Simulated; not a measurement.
Consider NaNbO3 (R-3).

The structure is trigonal, space group R-3 (No. 148). The conventional cell has a = 5.335 Å, b = 5.335 Å, c = 15.611 Å, α = 90.00°, β = 90.00°, γ = 120.00°. Nearest to Na lie 6 O at 2.37 to 2.46 Å. Nearest to Nb lie 6 O at 1.89 to 2.11 Å. Nearest to O lie 2 Nb at 1.89 to 2.11 Å and 2 Na at 2.37 to 2.46 Å. Farther neighbours and most contacts between anions are not listed.

```
Na Nb O
1.0
     2.66750    1.54008    5.20367
    -2.66750    1.54008    5.20367
     0.00000   -3.08016    5.20367
Na Nb O
2 2 6
Direct
  0.35824 0.35824 0.35824
  0.64176 0.64176 0.64176
  0.14957 0.14957 0.14957
  0.85043 0.85043 0.85043
  0.55986 0.97131 0.18322
  0.18322 0.55986 0.97131
  0.97131 0.18322 0.55986
  0.44014 0.02869 0.81678
  0.81678 0.44014 0.02869
  0.02869 0.81678 0.44014
```

Geometry: measured cell, ions relaxed with LDA. The runs that relaxed it are not among those shown. PAW set soft_2, made with PBE.

Gaps computed with an electronic-structure code without a self-energy: LDA 4.11 eV, HSE06 5.70 eV and PBE0 6.47 eV.

**Question.** What gap should G0W0 on LDA give (4×4×4 mesh, 703 empty bands, screening to 180 eV, default PAW files)?

About 6.13 eV: on its mesh the run moves the gap from 4.13 eV by +2.02 eV, and the mesh misses the edges by 0.02 eV. Among the scalar-relativistic levels given, PBE0 is nearest (+0.34 eV). Bands and cutoff are finite, so the gap is not at the basis limit. The miss can reach some tenths of an eV and take either sign; the mesh is an error of its own. The many-body steps are scalar-relativistic: spin-orbit coupling is not in them.

Wall times in the study that this comes from, which may hold more runs than are used here (NaNbO3, 10 atoms), all on 1 × NVIDIA H100 80GB HBM3 (shared by up to 6 runs) with 3 threads of AMD EPYC 7R13 (Zen 3), shared host:

| run | level | k-mesh | cutoff | empty bands | screening cutoff | frequencies | runs | wall time |
| --- | --- | --- | --- | --- | --- | --- | --- | --- |
| SCF and bands | LDA | 6×6×6 | 420 eV | – | – | – | 1 | 7 s |
| G0W0 | LDA | 2×2×2 to 4×4×4 | 420 eV to 1197.3 eV | 115 to 1042 | 54 eV to 234 eV | contour deformation; plasmon pole | 8 | 7 s to 5.9 min each |
| SCF and bands | HSE06 | 4×4×4 | 420 eV | – | – | – | 1 | 25 s |
| SCF and bands | LDA, spin-orbit | 6×6×6 | 420 eV | – | – | – | 1 | 7.8 s |
| G0W0 | HSE06 | 4×4×4 | 420 eV | 703 | 180 eV | contour deformation | 1 | 2.7 min |
| SCF and optical response | LDA | 6×6×6 | 420 eV | – | – | – | 1 | 57 s |
| dielectric response | LDA | 6×6×6 | 420 eV | – | – | – | 1 | 44 s |
| SCF and bands | PBE0 | 4×4×4 | 420 eV | – | – | – | 1 | 39 s |
| G0W0 | PBE0 | 4×4×4 | 420 eV | 703 | 180 eV | contour deformation | 1 | 3.1 min |

[Paths, hosts, dates, memory and timing lines, banners, echoed tables and standing remarks are left out of the program output.]

[Logs are printed without paths, hosts, clocks, repeated set-up lines and the standing remarks that a program may print on its own settings, such as how far it seeks lower states.]

[Runs of the session that timed out or met a known fault of the program may be left out.]

[Cells called generated may have been cut or substituted from an entry of the Crystallography Open Database or the Materials Project.]

[Hosts, paths, dates, database ids (printed as entryN), source tags and the programs' standing remarks are cut or masked in the printed files.]
